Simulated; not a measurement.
# FeCo (Wairauite): parallel and opposed starts

Wanted: the moments of FeCo (Wairauite) and the energy of each order that was tried.

Method: PBEsol; plane-wave spin-polarised DFT, collinear, default PAW files, self-consistent single point.

**1. Set-up**

Symmetry: Pm-3m, No. 221, cubic system. The conventional cell has a = 2.857 Å, b = 2.857 Å, c = 2.857 Å, α = 90.00°, β = 90.00°, γ = 90.00°. Fe has 8 Co at 2.47 Å nearest. Nearest to Co lie 8 Fe at 2.47 Å. Farther neighbours are not listed.

**2. Start 1: ferro ++**

The first start has every moment pointing the same way.

Input file input.yaml:

```yaml
crystal:
  lattice:
    - [2.857, 0.0, 0.0]
    - [0.0, 2.857, 0.0]
    - [0.0, 0.0, 2.857]
  atoms:
    - { symbol: Fe, position: [0.5, 0.5, 0.5], spin: 2.8 }
    - { symbol: Co, position: [0.0, 0.0, 0.0], spin: 2.0 }
magnetization:
  spin_polarized: true
kpoints:
  mp_grid: { grid: [12, 12, 12] }
hamiltonian:
  xc: pbesol
scf:
  occupations: { method: fermi_dirac, width: 0.1 }
checkpoint:
  write: ground.run
  compress: false
  write_wavefunctions: false
  write_every: 100000
```

Started as:

```bash
$ dft run input.yaml --threads 4 --pin off --max-ram 8192MiB --backend cpu --events-out ev --progress --plain --runs-dir out
```

Then come: run 2 (ferri +−); order 3, typed as antiferro q=(0,1/2,1/2) +−+−; order 4, typed as antiferro q=(0,0,1/2) +−+−; order 5, typed as antiferro q=(1/2,1/2,1/2) +−+−; energies of the orders; do the couplings give these energies?. Settings of the main run: cutoff 420 eV, 12×12×12 k-mesh, Fermi-Dirac occupations, smearing width 0.1 eV, start orbitals atoms, PAW set soft 2.

**Question.** What will these runs give for the net moment a cell in that state and next state?

The site moments add up to 4.61 μB, near the cell's 4.53 μB; the space between the atoms is polarised against them. Of the runs that finished, the ferromagnetic state from the start «ferro ++» lies lowest, with moments up to 2.80 μB, 217 meV a magnetic atom below the next, an antiferromagnetic state. 2 of 5 starts lost or turned typed moments, so their energies belong to the state reached, not the one typed.

```
lowest state found              : ferromagnetic (started as ferro ++)
net moment a cell in that state : 4.53 μB
next state                      : antiferromagnetic, 217 meV a magnetic atom higher
```

The couplings rank the orders as the self-consistent runs do; the largest miss is 51.5 meV, on an order at 226 meV.

Measured cost of this study's runs, whether or not they are used above (PBEsol, spin-polarised, FeCo, cutoff 420 eV), all on 4 threads of Arm Neoverse V1, shared host:

| run | atoms | k-mesh | runs | wall time |
| --- | --- | --- | --- | --- |
| SCF | 2 | 12×12×12 | 2 | 2.2 to 2.6 s each |
| SCF | 4 | 12×6×12 | 1 | 94 s |
| SCF | 4 | 12×12×6 | 1 | 14 s |
| SCF | 4 | 6×12×12 | 1 | 21 s |
| SCF, exchange couplings and bands, from a saved state | 2 | 12×12×12 | 1 | 89 s |

Each time is that of one step. Some steps read the files of earlier runs, which need not all be listed here.

[Logs and program files are shortened in this print: banners, set-up blocks, solver, clock and traceback lines can be left out without a mark of their own.]

[Logs are printed without paths, hosts, clocks, repeated set-up lines and the standing remarks that a program may print on its own settings, such as how far it seeks lower states.]

[Hosts, paths, dates, database ids (printed as entryN), source tags and the programs' standing remarks are cut or masked in the printed files.]

[Where a cell is said to come from a database of computed structures, the database is the Materials Project.]
